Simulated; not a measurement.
# The hydrogen interstitial H_i (bond centre, by S) in MgS (F-43m) at charge −1

Wanted: the geometry of H_i (bond centre, by S) at charge −1 in MgS (F-43m), and the states that it brings. We take a cell of 54 host atoms with 1 H put in.

Method: plane-wave PAW DFT, r2SCAN; relaxation and single points of a defect supercell at fixed charge in a uniform background.

## Step 1: Set-up

The cell holds 55 atoms: 27 Mg, 27 S and 1 H. Its edges and angles: a = 12.014 Å, b = 12.014 Å, c = 12.014 Å, α = 60.0°, β = 60.0°, γ = 60.0°. It derives from MgS (space group F-43m). Nearest the centre at fractional (0.375, 0.375, 0.542): H55 at 0.00 Å, Mg29 at 1.23 Å, S28 at 1.23 Å, S30 at 3.09 Å, S24 at 3.09 Å, S12 at 3.09 Å, Mg33 at 3.09 Å, Mg45 at 3.09 Å. The cell carries charge −1.

Screening for the image-charge correction: ε∞ = 4.14, ε0 = 6.73, computed on the host (DFPT, PBEsol, on the r2SCAN cell), and a cell off the functional's own equilibrium shifts the ionic part.

The cell's shortest repeat is 12.0 Å.

## Step 2: Geometry, r2SCAN

Random displacements of about 0.05 Å break the site symmetry at the start, so that the relaxation can reach a distorted minimum if there is one. Forces are taken at one point at (¼, ¼, ¼). The cell holds 1 electron more than the neutral one, with a uniform background that keeps it neutral on the whole.

Input file qm1.relax/input.yaml:

```yaml
crystal:
  lattice:
    - [0.0, 8.49516063, 8.49516063]
    - [8.49516063, 0.0, 8.49516063]
    - [8.49516063, 8.49516063, 0.0]
  atoms:
    - { symbol: Mg, position: [0.0, 0.0, 0.0] }
    - { symbol: S, position: [0.08333333, 0.08333333, 0.08333333] }
    - { symbol: Mg, position: [0.0, 0.0, 0.33333333] }
    - { symbol: S, position: [0.08333333, 0.08333333, 0.41666667] }
    - { symbol: Mg, position: [0.0, 0.0, 0.66666667] }
    - { symbol: S, position: [0.08333333, 0.08333333, 0.75] }
    - { symbol: Mg, position: [0.0, 0.33333333, 0.0] }
    - { symbol: S, position: [0.08333333, 0.41666667, 0.08333333] }
    - { symbol: Mg, position: [0.0, 0.33333333, 0.33333333] }
    - { symbol: S, position: [0.08333333, 0.41666667, 0.41666667] }
    - { symbol: Mg, position: [0.0, 0.33333333, 0.66666667] }
    - { symbol: S, position: [0.08333333, 0.41666667, 0.75] }
    - { symbol: Mg, position: [0.0, 0.66666667, 0.0] }
    - { symbol: S, position: [0.08333333, 0.75, 0.08333333] }
    - { symbol: Mg, position: [0.0, 0.66666667, 0.33333333] }
    - { symbol: S, position: [0.08333333, 0.75, 0.41666667] }
    - { symbol: Mg, position: [0.0, 0.66666667, 0.66666667] }
    - { symbol: S, position: [0.08333333, 0.75, 0.75] }
    - { symbol: Mg, position: [0.33333333, 0.0, 0.0] }
    - { symbol: S, position: [0.41666667, 0.08333333, 0.08333333] }
    - { symbol: Mg, position: [0.33333333, 0.0, 0.33333333] }
    - { symbol: S, position: [0.41666667, 0.08333333, 0.41666667] }
    - { symbol: Mg, position: [0.33333333, 0.0, 0.66666667] }
    - { symbol: S, position: [0.41666667, 0.08333333, 0.75] }
    - { symbol: Mg, position: [0.33333333, 0.33333333, 0.0] }
    - { symbol: S, position: [0.41666667, 0.41666667, 0.08333333] }
    - { symbol: Mg, position: [0.33333333, 0.33333333, 0.33333333] }
    - { symbol: S, position: [0.41666667, 0.41666667, 0.41666667] }
    - { symbol: Mg, position: [0.33333333, 0.33333333, 0.66666667] }
    - { symbol: S, position: [0.41666667, 0.41666667, 0.75] }
    - { symbol: Mg, position: [0.33333333, 0.66666667, 0.0] }
    - { symbol: S, position: [0.41666667, 0.75, 0.08333333] }
    - { symbol: Mg, position: [0.33333333, 0.66666667, 0.33333333] }
    - { symbol: S, position: [0.41666667, 0.75, 0.41666667] }
    - { symbol: Mg, position: [0.33333333, 0.66666667, 0.66666667] }
    - { symbol: S, position: [0.41666667, 0.75, 0.75] }
    - { symbol: Mg, position: [0.66666667, 0.0, 0.0] }
    - { symbol: S, position: [0.75, 0.08333333, 0.08333333] }
    - { symbol: Mg, position: [0.66666667, 0.0, 0.33333333] }
    - { symbol: S, position: [0.75, 0.08333333, 0.41666667] }
    - { symbol: Mg, position: [0.66666667, 0.0, 0.66666667] }
    - { symbol: S, position: [0.75, 0.08333333, 0.75] }
    - { symbol: Mg, position: [0.66666667, 0.33333333, 0.0] }
    - { symbol: S, position: [0.75, 0.41666667, 0.08333333] }
    - { symbol: Mg, position: [0.66666667, 0.33333333, 0.33333333] }
    - { symbol: S, position: [0.75, 0.41666667, 0.41666667] }
    - { symbol: Mg, position: [0.66666667, 0.33333333, 0.66666667] }
    - { symbol: S, position: [0.75, 0.41666667, 0.75] }
    - { symbol: Mg, position: [0.66666667, 0.66666667, 0.0] }
    - { symbol: S, position: [0.75, 0.75, 0.08333333] }
    - { symbol: Mg, position: [0.66666667, 0.66666667, 0.33333333] }
    - { symbol: S, position: [0.75, 0.75, 0.41666667] }
    - { symbol: Mg, position: [0.66666667, 0.66666667, 0.66666667] }
    - { symbol: S, position: [0.75, 0.75, 0.75] }
    - { symbol: H, position: [0.375, 0.375, 0.541667] }
  host:
    repeats: [3, 3, 3]
    atoms:
      - { symbol: Mg, position: [0.0, 0.0, 0.0] }
      - { symbol: S, position: [0.25, 0.25, 0.25] }
total_charge: -1
basis:
  ecutwfc: 500
  xc_grid: 2
hamiltonian:
  xc: r2scan
  pseudopotentials: { kind: paw, paw: { folder: soft_1 } }
kpoints:
  mp_grid: { grid: [1, 1, 1], shift: [0.25, 0.25, 0.25] }
scf:
  occupations: { method: fixed }
  max_iter: 60
output:
  forces: true
  charged_corrections:
    epsilon: 4.14
    static_epsilon: 6.73
    defect_position: [0.375, 0.375, 0.541667]
relax:
  f_tol: 0.02
  max_steps: 80
  random_displacement: { amplitude: 0.05, seed: 7705 }
checkpoint:
  write: "../qm1.relax.run"
  compress: false
  write_wavefunctions: true
  write_every: 100000
```

The run is started by

```sh
> dft run input.yaml --threads 8 --pin off --max-ram 15073MiB --backend cpu --events-out ev --progress --plain --runs-dir out
```

Numbers of over 12 decimals in the logs are rounded to 6 here.

Log:

```text
[... repeated set-up lines and file paths are left out, and long positions are rounded to six places ...]
Engine: dft, x86_64-unknown-linux-gnu
Pseudopotentials: kind: paw
Pseudopotential: Mg, paw, valence charge 10, recommended cutoff 500 eV (meta_gga), soft_1/Mg.paw
Pseudopotential: S, paw, valence charge 6, recommended cutoff 500 eV (meta_gga), soft_1/S.paw
Pseudopotential: H, paw, valence charge 1, recommended cutoff 500 eV (meta_gga), soft_1/H.paw
Functional definition: r2SCAN
  parameter k0 = 0.174
  parameter k1 = 0.065
  parameter a1 = 4.9479
  exchange = r2scan_x(k0 = k0, k1 = k1, a1 = a1)
  correlation = r2scan_c
Crystal: 55 atoms, lattice volume = 1226.153 Å³
Basis set: ecut = 500 eV, 30923 PW (Γ), exchange–correlation on 180×180×180 points (8 copies of the dense FFT grid, shifted against one another)
Bands: 272, of which v1, the nominal top of the filled ones, is band 217 counted from 1 (216 counted from 0)
Symmetry: 1 space group operations
k-points: 1
Non-local potential: Mg, projectors of the file, l = 0: 3, l = 1: 2, l = 2: 1
Non-local potential: S, projectors of the file, l = 0: 2, l = 1: 2, l = 2: 1
Non-local potential: H, projectors of the file, l = 0: 2, l = 1: 1
PAW form: soft (Blöchl's): semilocal exchange-correlation on the pseudo side does not see the compensation charge
PAW frozen core: Mg, regenerated for the run's functional (the file was generated under x = pbe(κ = 0.804, μ = 0.219515), c = pbe(β = 0.066725))
PAW frozen core: S, regenerated for the run's functional (the file was generated under x = pbe(κ = 0.804, μ = 0.219515), c = pbe(β = 0.066725))
PAW one-centre angular grid: Mg, 302 points (default); XC on 224 Gauss nodes
PAW one-centre angular grid: S, 302 points (default); XC on 160 Gauss nodes
PAW one-centre angular grid: H, 302 points (default); XC on 160 Gauss nodes
Initial density: superposition of atomic densities (chi_scale 0.1, normalization cell, long waves kept (reshape's long-wave potential 0.03 eV rms))
Initial wavefunctions: pseudopotential atomic-orbital guess
Functional: x = r2scan, c = r2scan; τ floored in thin density (d = 2e-4 eV/Å³)
SCF iter   1: F=—  HF=-76557.320388 eV  |F-HF|=—  |Δ(HF+E_count)|=         —  Δρ=3.88e-2  dr2=1.74e1  dr2_τ=4.65e-1  ethr=3.10e-3  ⟨swp⟩=5.0  Hψ=896  notcnv=0  defer=51
preconditioner: auto → Resta (q_TF=auto, 2.295 Å⁻¹)  ε∞=3.6  [insulator: Δε(μ)=0.517 eV  Ē_g=8.351 eV  n_scr=258 (ndim 8)  ℏωp=13.6 eV  f_vac=0.000  ε∞_Penn≈3.6]
SCF iter   2: F=—  HF=-76557.805970 eV  |F-HF|=—  |Δ(HF+E_count)|=   4.86e-1  Δρ=2.12e-2  dr2=5.89e0  dr2_τ=1.29e-1  ethr=3.10e-3  ⟨swp⟩=4.0  Hψ=514  notcnv=0  defer=51
SCF iter   3: F=—  HF=-76559.797809 eV  |F-HF|=—  |Δ(HF+E_count)|=    1.99e0  Δρ=8.70e-3  dr2=3.41e0  dr2_τ=8.47e-2  ethr=1.36e-3  ⟨swp⟩=4.0  Hψ=641  notcnv=0  defer=51
SCF iter   4: F=—  HF=-76559.366728 eV  |F-HF|=—  |Δ(HF+E_count)|=   4.31e-1  Δρ=3.34e-3  dr2=3.30e-1  dr2_τ=3.71e-3  ethr=7.85e-4  ⟨swp⟩=5.0  Hψ=345  notcnv=0  defer=52
SCF iter   5: F=—  HF=-76559.449804 eV  |F-HF|=—  |Δ(HF+E_count)|=   8.31e-2  Δρ=4.28e-3  dr2=8.68e-1  dr2_τ=1.06e-2  ethr=7.60e-5  ⟨swp⟩=4.0  Hψ=489  notcnv=0  defer=53
SCF iter   6: F=—  HF=-76559.382634 eV  |F-HF|=—  |Δ(HF+E_count)|=   6.72e-2  Δρ=9.57e-4  dr2=3.29e-2  dr2_τ=4.72e-4  ethr=7.60e-5  ⟨swp⟩=5.0  Hψ=340  notcnv=0  defer=53
SCF iter   7: F=—  HF=-76559.381502 eV  |F-HF|=—  |Δ(HF+E_count)|=   1.13e-3  Δρ=3.90e-4  dr2=6.04e-3  dr2_τ=6.06e-5  ethr=7.59e-6  ⟨swp⟩=3.0  Hψ=376  notcnv=0  defer=53
SCF iter   8: F=—  HF=-76559.381636 eV  |F-HF|=—  |Δ(HF+E_count)|=   1.34e-4  Δρ=1.32e-4  dr2=7.08e-4  dr2_τ=6.83e-6  ethr=1.39e-6  ⟨swp⟩=2.0  Hψ=304  notcnv=0  defer=53
SCF iter   9: F=-76559.381581 eV  HF=-76559.381585 eV  |F-HF|=3.98e-6  |Δ(HF+E_count)|=   5.17e-5  Δρ=1.41e-5  dr2=7.05e-6  dr2_τ=2.91e-7  ethr=2.30e-9  ⟨swp⟩=5.0  Hψ=1096  notcnv=0
SCF 1 converged in 9 iterations: F = -76559.381581 eV  dr2 = 7.05e-6
  greatest PAW one-centre occupation: 1.000 electrons in one spin orbital (limit 2), on the Mg atom at site 16 (counted from 0), in its partial waves of l = 0
relax step   1: F+E_penalty+E_count = -76559.38158057 eV  Δ(F+E_penalty+E_count) = +0.000e0 eV  max|allowed force component| = 7.297e0 eV/Å  Δτ_max = 0.0000 Å  (9 SCF iters, dr2 threshold 1.00e-5 eV, accepted)
[... the SCF cycles and remarks between the steps are left out from here to the last step ...]
relax step   2: F+E_penalty+E_count = -76561.66680961 eV  Δ(F+E_penalty+E_count) = -2.285e0 eV  max|allowed force component| = 3.922e0 eV/Å  Δτ_max = 0.1936 Å  (7 SCF iters, dr2 threshold 1.00e-4 eV, accepted)
relax step   3: F+E_penalty+E_count = -76563.21892890 eV  Δ(F+E_penalty+E_count) = -1.552e0 eV  max|allowed force component| = 1.625e0 eV/Å  Δτ_max = 0.1994 Å  (8 SCF iters, dr2 threshold 1.00e-4 eV, accepted)
relax step   4: F+E_penalty+E_count = -76563.85486718 eV  Δ(F+E_penalty+E_count) = -6.359e-1 eV  max|allowed force component| = 1.197e0 eV/Å  Δτ_max = 0.1976 Å  (6 SCF iters, dr2 threshold 1.00e-4 eV, accepted)
relax step   5: F+E_penalty+E_count = -76564.28335573 eV  Δ(F+E_penalty+E_count) = -4.285e-1 eV  max|allowed force component| = 7.745e-1 eV/Å  Δτ_max = 0.1929 Å  (5 SCF iters, dr2 threshold 1.00e-4 eV, accepted)
relax step   6: F+E_penalty+E_count = -76564.54471706 eV  Δ(F+E_penalty+E_count) = -2.614e-1 eV  max|allowed force component| = 6.329e-1 eV/Å  Δτ_max = 0.2000 Å  (6 SCF iters, dr2 threshold 1.00e-4 eV, accepted)
relax step   7: F+E_penalty+E_count = -76564.78535465 eV  Δ(F+E_penalty+E_count) = -2.406e-1 eV  max|allowed force component| = 3.541e-1 eV/Å  Δτ_max = 0.1979 Å  (6 SCF iters, dr2 threshold 1.00e-4 eV, accepted)
relax step   8: F+E_penalty+E_count = -76564.98686655 eV  Δ(F+E_penalty+E_count) = -2.015e-1 eV  max|allowed force component| = 4.824e-1 eV/Å  Δτ_max = 0.1992 Å  (5 SCF iters, dr2 threshold 3.93e-5 eV, accepted)
relax step   9: F+E_penalty+E_count = -76565.20089922 eV  Δ(F+E_penalty+E_count) = -2.140e-1 eV  max|allowed force component| = 5.679e-1 eV/Å  Δτ_max = 0.1960 Å  (5 SCF iters, dr2 threshold 7.28e-5 eV, accepted)
relax step  10: F+E_penalty+E_count = -76565.42351322 eV  Δ(F+E_penalty+E_count) = -2.226e-1 eV  max|allowed force component| = 5.704e-1 eV/Å  Δτ_max = 0.1917 Å  (5 SCF iters, dr2 threshold 1.00e-4 eV, accepted)
relax step  11: F+E_penalty+E_count = -76565.68752003 eV  Δ(F+E_penalty+E_count) = -2.640e-1 eV  max|allowed force component| = 5.450e-1 eV/Å  Δτ_max = 0.1987 Å  (5 SCF iters, dr2 threshold 1.00e-4 eV, accepted)
relax step  12: F+E_penalty+E_count = -76565.95220759 eV  Δ(F+E_penalty+E_count) = -2.647e-1 eV  max|allowed force component| = 5.348e-1 eV/Å  Δτ_max = 0.1974 Å  (5 SCF iters, dr2 threshold 1.00e-4 eV, accepted)
relax step  13: F+E_penalty+E_count = -76566.26467923 eV  Δ(F+E_penalty+E_count) = -3.125e-1 eV  max|allowed force component| = 5.754e-1 eV/Å  Δτ_max = 0.1991 Å  (6 SCF iters, dr2 threshold 1.00e-4 eV, accepted)
relax step  14: F+E_penalty+E_count = -76566.62107470 eV  Δ(F+E_penalty+E_count) = -3.564e-1 eV  max|allowed force component| = 5.701e-1 eV/Å  Δτ_max = 0.1921 Å  (6 SCF iters, dr2 threshold 1.00e-4 eV, accepted)
relax step  15: F+E_penalty+E_count = -76566.95345591 eV  Δ(F+E_penalty+E_count) = -3.324e-1 eV  max|allowed force component| = 4.821e-1 eV/Å  Δτ_max = 0.1913 Å  (6 SCF iters, dr2 threshold 1.00e-4 eV, accepted)
relax step  16: F+E_penalty+E_count = -76567.16244464 eV  Δ(F+E_penalty+E_count) = -2.090e-1 eV  max|allowed force component| = 3.730e-1 eV/Å  Δτ_max = 0.1991 Å  (6 SCF iters, dr2 threshold 1.00e-4 eV, accepted)
relax step  17: F+E_penalty+E_count = -76567.27907091 eV  Δ(F+E_penalty+E_count) = -1.166e-1 eV  max|allowed force component| = 3.531e-1 eV/Å  Δτ_max = 0.2000 Å  (6 SCF iters, dr2 threshold 8.32e-5 eV, accepted)
relax step  18: F+E_penalty+E_count = -76567.31853963 eV  Δ(F+E_penalty+E_count) = -3.947e-2 eV  max|allowed force component| = 2.250e-1 eV/Å  Δτ_max = 0.1940 Å  (6 SCF iters, dr2 threshold 7.46e-5 eV, accepted)
relax step  19: F+E_penalty+E_count = -76567.36220651 eV  Δ(F+E_penalty+E_count) = -4.367e-2 eV  max|allowed force component| = 2.413e-2 eV/Å  Δτ_max = 0.1971 Å  (5 SCF iters, dr2 threshold 2.06e-5 eV, accepted)
relax step  20: F+E_penalty+E_count = -76567.36220709 eV  Δ(F+E_penalty+E_count) = -5.855e-7 eV  max|allowed force component| = 2.337e-2 eV/Å  Δτ_max = 0.0000 Å  (3 SCF iters, accepted)
SCF iter   1: F=—  HF=-76567.356542 eV  |F-HF|=—  |Δ(HF+E_count)|=         —  Δρ=6.53e-4  dr2=3.15e-3  dr2_τ=1.12e-2  ethr=7.76e-6  ⟨swp⟩=6.0  Hψ=666  notcnv=0  defer=52
SCF iter   2: F=—  HF=-76567.362449 eV  |F-HF|=—  |Δ(HF+E_count)|=   5.91e-3  Δρ=3.62e-4  dr2=9.00e-4  dr2_τ=5.56e-5  ethr=7.25e-7  ⟨swp⟩=2.0  Hψ=505  notcnv=0  defer=52
SCF iter   3: F=—  HF=-76567.362828 eV  |F-HF|=—  |Δ(HF+E_count)|=   3.79e-4  Δρ=4.43e-5  dr2=1.51e-5  dr2_τ=1.48e-6  ethr=2.07e-7  ⟨swp⟩=2.0  Hψ=433  notcnv=0  defer=51
SCF iter   4: F=—  HF=-76567.363427 eV  |F-HF|=—  |Δ(HF+E_count)|=   5.99e-4  Δρ=1.41e-5  dr2=1.92e-6  dr2_τ=5.61e-8  ethr=3.48e-9  ⟨swp⟩=2.0  Hψ=415  notcnv=0  defer=51
SCF iter   5: F=-76567.363429 eV  HF=-76567.363429 eV  |F-HF|=5.19e-8  |Δ(HF+E_count)|=   2.33e-6  Δρ=2.52e-6  dr2=7.28e-8  dr2_τ=4.90e-9  ethr=2.30e-11  ⟨swp⟩=4.0  Hψ=1033  notcnv=0
SCF 21 converged in 5 iterations: F = -76567.363429 eV  dr2 = 7.28e-8
relax step  21: F+E_penalty+E_count = -76567.36342936 eV  Δ(F+E_penalty+E_count) = -1.222e-3 eV  max|allowed force component| = 1.258e-2 eV/Å  Δτ_max = 0.0337 Å  (5 SCF iters, accepted)
NSCF: frozen V_eff on 1 k-points
the band table was solved once a step of the walk had ended and its energy, with any forces and stress, was formed, with the checks that follow a solve (1294 applications of the Hamiltonian). They found nothing against the state; [...]
iter 1 solved again at ethr=1.68e-11 eV; its pass at ethr=3.10e-3 eV (dr2=7.29e-8 eV) is discarded
SCF iter   1: F=—  HF=-76567.363429 eV  |F-HF|=—  |Δ(HF+E_count)|=         —  Δρ=2.52e-6  dr2=7.28e-8  dr2_τ=4.90e-9  ethr=1.68e-11  ⟨swp⟩=1.0  Hψ=755  notcnv=0
SCF iter   2: F=-76567.363429 eV  HF=-76567.363429 eV  |F-HF|=2.50e-8  |Δ(HF+E_count)|=   3.66e-8  Δρ=1.49e-6  dr2=2.81e-8  dr2_τ=4.55e-10  ethr=1.68e-11  ⟨swp⟩=3.0  Hψ=687  notcnv=0
SCF 22 converged in 2 iterations: F = -76567.363429 eV  dr2 = 2.81e-8
NSCF: frozen V_eff on 1 k-points
the band table was solved once a step of the walk had ended and its energy, with any forces and stress, was formed, with the checks that follow a solve (897 applications of the Hamiltonian). They found nothing against the state; [...]
SCF converged after 2 iterations
Free energy (F): -76567.363429 eV
Harris-Foulkes:  -76567.363429 eV  (|F-HF|=2.50e-8)
Internal energy: -76567.363429 eV  (E = F + TS)
E sigma→0 (E₀):  -76567.363429 eV
Fermi energy:    3.491032 eV
--- Per-component energies (eV) ---
  E_band       = -10465.226338
  E_kinetic    = 4800.924784
  E_local      = -53617.321302  (includes V_loc(G=0)·N_el)
  E_nonlocal   = 6192.063309
  E_hartree    = 18646.537733
  E_xc         = -2991.544834
  E_vxc        = -3443.334772  (∫ρ·V_xc dr)
  E_paw        = -24893.519170  (= ΣΔE_a)
  E_vpaw       = -1869.751335  (= ΣTr[D̂ρ^β])
  E_aug_tail   = -0.000654  (compensation charges beyond the density's cutoff)
  E_vtau       = 179.117590  (kinetic-family band-sum trace: ∫τ·v_τ [+ j·A + Jᵃ·Aᵃ] dr)
  E_ewald      = -24700.831976
  E_core_change = -3.671319  (= ΣΔE_core)
  E_smearing   = -0.000000  (= −TS)
  E_closure    = -0.000000  (closes the sum)
  E_deformation_potential = -10.470152  (in the stress; not in F)
  Σ components = -76567.363429   (vs F -76567.363429, Δ=0.00e0)
--- Forces (eV/Å), atoms counted from 1 ---
  atom   1  Mg    -0.00056960    -0.00140355     0.00401434
  atom   2  S     -0.00010148     0.00196120    -0.00208299
  [... 9 atoms left out ...]
  atom  12  S      0.00379206     0.00073053    -0.00137973
  [... 11 atoms left out ...]
  atom  24  S      0.00290671     0.00326303    -0.00311629
  [... 2 atoms left out ...]
  atom  27  Mg     0.00332548     0.00407270    -0.00435213
  atom  28  S      0.00127688    -0.00302678     0.00424470
  atom  29  Mg    -0.00389469    -0.00711210    -0.00391998
  atom  30  S      0.00976271     0.00962727     0.00782347
  [... 2 atoms left out ...]
  atom  33  Mg     0.00104744     0.00370872    -0.00461260
  [... 11 atoms left out ...]
  atom  45  Mg     0.00224921     0.00022230    -0.00301294
  [... 1 atom left out ...]
  atom  47  Mg    -0.00651447    -0.00143672     0.00102211
  [... 7 atoms left out ...]
  atom  55  H     -0.00173675     0.00021810     0.00135651
  max |Σ_I F_I| component: 2.42e-2 eV/Å
--- Charged-cell corrections in eV (Makov–Payne, q = -1.000 e, ε = 6.730) ---
  F (periodic)     = -76567.363429  (uncorrected; the corrections below are reported, never added to it)
  E_corr1          = +0.288690  (monopole, q²α_M/2εL)
  F Makov-Payne    = -76567.074740  (F + E_corr1; no measured alignment; for a localised charge, not one spread in a band: unchecked)
  no potential alignment in this run, which stands beside a crystal: run the host's input off dft write-host-input, and read the two finished runs by dft place-levels (neither reads a slab, a wire or a sheet, whose cell leaves a vacuum)
--- Band table (eV) ---
  k-point 0: bands = ["-73.8617", "-73.8378", "-73.8368", "-73.8361", [... 264 left out ...] "11.0489", "11.2098", "11.2461", "11.2463"]
--- Relaxed structure (21 steps of the walk, 21 accepted, 0 SCFs on fresh bases) ---
  F+E_penalty+E_count = -76567.36342936 eV   max|allowed force component| = 1.258e-2 eV/Å
  atoms:
    - { symbol: Mg, position: [0.001404, 0.000218, 0.001561] }
    - { symbol: S, position: [0.085965, 0.085026, 0.083082] }
    [... 9 atoms left out ...]
    - { symbol: S, position: [0.078883, 0.425646, 0.756111] }
    [... 11 atoms left out ...]
    - { symbol: S, position: [0.426839, 0.077507, 0.756143] }
    [... 2 atoms left out ...]
    - { symbol: Mg, position: [0.325779, 0.324493, 0.363829] }
    - { symbol: S, position: [0.426823, 0.425604, 0.408237] }
    - { symbol: Mg, position: [0.325477, 0.324096, 0.654828] }
    - { symbol: S, position: [0.416294, 0.414706, 0.745699] }
    [... 2 atoms left out ...]
    - { symbol: Mg, position: [0.336634, 0.670894, 0.330809] }
    [... 11 atoms left out ...]
    - { symbol: Mg, position: [0.672060, 0.335644, 0.330784] }
    [... 1 atom left out ...]
    - { symbol: Mg, position: [0.666710, 0.337592, 0.668617] }
    [... 7 atoms left out ...]
    - { symbol: H, position: [0.252896, 0.251767, 0.582354] }
```

Run time: 3.5 min. Hardware: 8 threads of Intel Xeon Platinum 8375C at 2.90GHz (Ice Lake), shared host; peak memory 3 GiB.

(Part 1 of 2 ends here.)

[Logs are printed without paths, hosts, clocks, repeated set-up lines and the standing remarks that a program may print on its own settings, such as how far it seeks lower states.]

[Hosts, paths, dates, database ids (printed as entryN), source tags and the programs' standing remarks are cut or masked in the printed files.]

[A defect's name tells the site on which it was built; relaxed atoms can leave that site.]

[For some hosts the program warned that the k-mesh of the response run may be too coarse for force constants and the static dielectric constant; such warnings are not shown here.]
